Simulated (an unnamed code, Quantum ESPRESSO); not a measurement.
# Equation of state of diamond C

How stiff is diamond C under hydrostatic load? Each row scales the relaxed cell evenly and relaxes the atoms. The phase is followed to these pressures whether or not it stays the stable one.

Calculated with the unnamed code, PBEsol, PAW files of the set soft_1, cutoff 600 eV, Fermi–Dirac smearing 0.02 eV, k-mesh 13×13×13, no spin polarisation, no spin-orbit coupling.

Reference cell, relaxed at zero pressure with PBEsol (Fd-3m): a = 2.5129 Å, b = 2.5129 Å, c = 2.5129 Å, α = 60.00°, β = 60.00°, γ = 60.00°.

```csv
atom,x,y,z
C,0.5000,0.5000,0.5000
C,0.7500,0.7500,0.7500
```

| V (Å³/atom) | V/V0 | P (GPa) | E − E0 (meV/atom) |
| --- | --- | --- | --- |
| 5.2734 | 0.9400 | 31.177 | 31.2 |
| 5.4978 | 0.9800 | 9.437 | 3.3 |
| 5.7222 | 1.0200 | −8.596 | 3.1 |
| 5.8344 | 1.0400 | −16.426 | 11.9 |
| 5.9466 | 1.0600 | −23.559 | 25.9 |

V0 = 5.6100 Å³ an atom, where the residual pressure P0 is 0.000 GPa. **Question.** Fit the Birch–Murnaghan law and give the pressure and the energy at V = 5.3856 Å³ an atom, a row left out above.

With the Eulerian strain f = ½[(V0/V)^(2/3) − 1] and F = (P − P0)/[3f(1 + 2f)^(5/2)], the third-order law is the line F = B0 + (3/2) B0 (B′ − 4) f.

```
       f  F (GPa)
 0.02106   445.19
 0.00678   448.61
−0.00656   451.62
−0.01290   452.97
−0.01905   454.26
```

A straight line through the 5 rows: the means are −0.002134 for f and 450.53 for F, Σ(Δx)² = 0.001039 and ΣΔxΔy = −0.2352, so the slope is −0.2352/0.001039 = −226.32 and the intercept 450.53 − (−226.32)(−0.002134) = 450.05.

Hence B0 = 450.0 GPa and B′ = 4 + (−226.3)/(1.5 × 450.0) = 3.66. For the withheld volume f = 0.01379, F = 446.93 GPa and P = 19.80 GPa. The run itself gives 19.80 GPa, so the estimate misses by 0.00 GPa, a rounding's worth.

Integrating the same law gives E − E0 = (9/2) B0 V0 f²[1 + (B′ − 4) f] + P0(V0 − V), with 1 GPa Å³ = 6.2415 meV: 13.4 meV an atom. The run itself gives 13.4 meV, so the estimate misses by 0.0 meV, a rounding's worth.

The same fit over all rows at other levels or in other programs gives B0 = 449 GPa with PBEsol (Quantum ESPRESSO, GBRV).

Measured bulk modulus: 441.8 GPa (pmc:5324052), against 450 GPa here (+2 %).

The calculation is for a static lattice, while measurements hold thermal and zero-point motion.

Measured cost of this study's runs, whether or not they are used above (PBEsol, C, 2 atoms, k-mesh 13×13×13), on shared hosts:

| program | run | cutoff | hardware | runs | wall time |
| --- | --- | --- | --- | --- | --- |
| unnamed code | cell relaxation | 600 eV | 8 threads of Arm Neoverse V2 | 1 | 0.84 s |
| unnamed code | relaxation of atoms and bands | 600 eV | 8 threads of Arm Neoverse V2 | 7 | 0.55 to 0.61 s each |

[Logs are printed without paths, hosts, clocks, repeated set-up lines and the standing remarks that a program may print on its own settings, such as how far it seeks lower states.]

[This study's Quantum ESPRESSO runs used version 7.5.]
